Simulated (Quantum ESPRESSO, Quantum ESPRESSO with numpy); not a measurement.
Computed results, one entry a study.

```cif
data_mgs
_symmetry_space_group_name_H-M 'Fm-3m'
_symmetry_Int_Tables_number 225
_cell_length_a 5.2033
_cell_length_b 5.2033
_cell_length_c 5.2033
_cell_angle_alpha 90.000
_cell_angle_beta 90.000
_cell_angle_gamma 90.000
_cell_volume 140.88
loop_
_atom_site_label
_atom_site_type_symbol
_atom_site_symmetry_multiplicity
_atom_site_Wyckoff_symbol
_atom_site_fract_x
_atom_site_fract_y
_atom_site_fract_z
_atom_site_occupancy
Mg1 Mg 4 a 0.00000 0.00000 0.00000 1
S1 S 4 b 0.50000 0.00000 0.00000 1
_calc_subject 'MgS (Niningerite): polar coupling, polarons and model mobilities'
_calc_method 'DFT PBEsol, scalar-relativistic, plane waves, PseudoDojo norm-conserving pseudopotentials'
_calc_program 'Quantum ESPRESSO 7.5 and Quantum ESPRESSO with numpy post-processing'
_calc_settings_of_one_run 'cutoff 84 Ry, 8×8×8 k-mesh, fixed occupations, acoustic sum rule “simple”, q direction (1, 0, 0)'
_calc_notes 'Two models stand side by side: the polaron model dresses the carrier and counts polar modes alone, while the relaxation-time model keeps the bare mass and adds acoustic and impurity scattering, so their mobilities need not agree. Hellwarth’s formula also reads low where kT is well under the phonon energy, by about 3kT/2ħω. These are closed-form models on parabolic, isotropic bands, good for trends. They leave out intervalley, optical deformation and piezoelectric scattering, so where polar coupling is weak the mobilities can be several times too high, for holes up to ten times. Semilocal functionals usually give gaps that are too small, and light masses that are too light along with them. Without spin–orbit coupling the valence top is threefold; the coupling would split off one band and change the heavy-hole masses.'
_calc_electron_polaron 'α = 1.14, binding 56.5 meV, Hellwarth mobility (polar modes) 81.5 cm²/Vs at 300 K'
_calc_hole_polaron 'α = 2.59, binding 131 meV, Hellwarth mobility (polar modes) 9.26 cm²/Vs at 300 K'
_calc_electron_mobility_model_300_k_1e17_cm_minus3 '149 cm²/Vs'
_calc_hole_mobility_model_300_k_1e17_cm_minus3 '18.8 cm²/Vs'
_calc_electron_hydrogenic_level '19 meV, effective-mass donor or acceptor, conductivity mass and static constant'
_calc_electron_bohr_radius '24.3 Å'
_calc_hole_hydrogenic_level '52.1 meV, effective-mass donor or acceptor, conductivity mass and static constant'
_calc_hole_bohr_radius '8.86 Å'
_calc_froehlich_estimate_of_the_gap_shift '-181.5 meV, zero-point, weak-coupling estimate'
_calc_wannier_exciton_binding '109, 13.9 meV, with eps_inf and with eps_static'
```

Measured cost of this study's runs, whether or not they are used above (MgS, 2 atoms), on shared hosts:

| program | run | level | k-mesh | cutoff | dense mesh | hardware | runs | wall time |
| --- | --- | --- | --- | --- | --- | --- | --- | --- |
| Quantum ESPRESSO's pw.x | SCF | PBEsol | 6×6×6 to 8×8×8 | 45 Ry to 84 Ry | – | 4 MPI ranks of Arm Neoverse V1 | 11 | 2 to 7 s each |
| Quantum ESPRESSO's pw.x | states at fixed density | PBEsol | 18×18×18 to 22×22×22 | 45 Ry to 84 Ry | 18×18×18 to 22×22×22 | 4 MPI ranks of Arm Neoverse V1 | 4 | 8.4 to 51 s each |
| Quantum ESPRESSO's pw.x | bands at fixed density | PBEsol | – | 45 Ry to 84 Ry | – | 4 MPI ranks of Arm Neoverse V1 | 10 | 1.3 to 24 s each |
| Quantum ESPRESSO's ph.x | phonons by linear response | PBEsol | 8×8×8 | 84 Ry | – | 4 MPI ranks of Arm Neoverse V1 | 1 | 1.8 min |
| Quantum ESPRESSO's dynmat.x | zone-centre modes, IR and Raman | PBEsol | 8×8×8 | 84 Ry | – | 1 thread of Arm Neoverse V1 | 2 | 0.45 s each |
| Quantum ESPRESSO's pw.x | SCF | LDA | 6×6×6 to 8×8×8 | 84 Ry | – | 4 MPI ranks of Arm Neoverse V1 | 7 | 3.6 to 6.3 s each |
| Quantum ESPRESSO's pw.x | states at fixed density | LDA | 18×18×18 | 84 Ry | 18×18×18 | 4 MPI ranks of Arm Neoverse V1 | 1 | 31 s |
| Quantum ESPRESSO's pw.x | bands at fixed density | LDA | – | 84 Ry | – | 4 MPI ranks of Arm Neoverse V1 | 7 | 1.3 to 23 s each |
| Quantum ESPRESSO's pw.x | SCF | PBE | 6×6×6 to 8×8×8 | 60 Ry to 84 Ry | – | 4 MPI ranks of Arm Neoverse V1 | 8 | 4 to 6.8 s each |
| Quantum ESPRESSO's pw.x | states at fixed density | PBE | 18×18×18 | 60 Ry to 84 Ry | 18×18×18 | 4 MPI ranks of Arm Neoverse V1 | 2 | 30 to 32 s each |
| Quantum ESPRESSO's pw.x | bands at fixed density | PBE | – | 60 Ry to 84 Ry | – | 4 MPI ranks of Arm Neoverse V1 | 8 | 1.3 to 27 s each |
| Quantum ESPRESSO's pw.x | SCF | PBEsol, spin-orbit | 8×8×8 | 84 Ry | – | 4 MPI ranks of Arm Neoverse V1 | 1 | 24 s |
| Quantum ESPRESSO's pw.x | states at fixed density | PBEsol, spin-orbit | 16×16×16 | 84 Ry | 16×16×16 | 4 MPI ranks of Arm Neoverse V1 | 1 | 1.7 min |
| Quantum ESPRESSO's pw.x | bands at fixed density | PBEsol, spin-orbit | – | 84 Ry | – | 4 MPI ranks of Arm Neoverse V1 | 1 | 1.8 min |
| Quantum ESPRESSO's pw.x | cell relaxation | PBEsol | 8×8×8 | 84 Ry | – | 4 MPI ranks of Arm Neoverse V1 | 1 | 25 s |
| Quantum ESPRESSO's pw.x | SCF (altered settings) | PBEsol | 8×8×8 | 21 Ry | – | 4 MPI ranks of Arm Neoverse V1 | 1 | 1.3 s |
| Quantum ESPRESSO's pw.x | states at fixed density (altered settings) | PBEsol | 18×18×18 | 21 Ry | 18×18×18 | 4 MPI ranks of Arm Neoverse V1 | 1 | 4.8 s |
| Quantum ESPRESSO's pw.x | bands at fixed density (altered settings) | PBEsol | – | 21 Ry | – | 4 MPI ranks of Arm Neoverse V1 | 1 | 2.8 s |

Each time is that of one step. Some steps read the files of earlier runs, which need not all be listed here.

[Launcher and loader lines and one remark on files are left out of these logs.]

[Logs are printed without paths, hosts, clocks, repeated set-up lines and the standing remarks that a program may print on its own settings, such as how far it seeks lower states.]

[Hosts, paths, dates, database ids (printed as entryN), source tags and the programs' standing remarks are cut or masked in the printed files.]
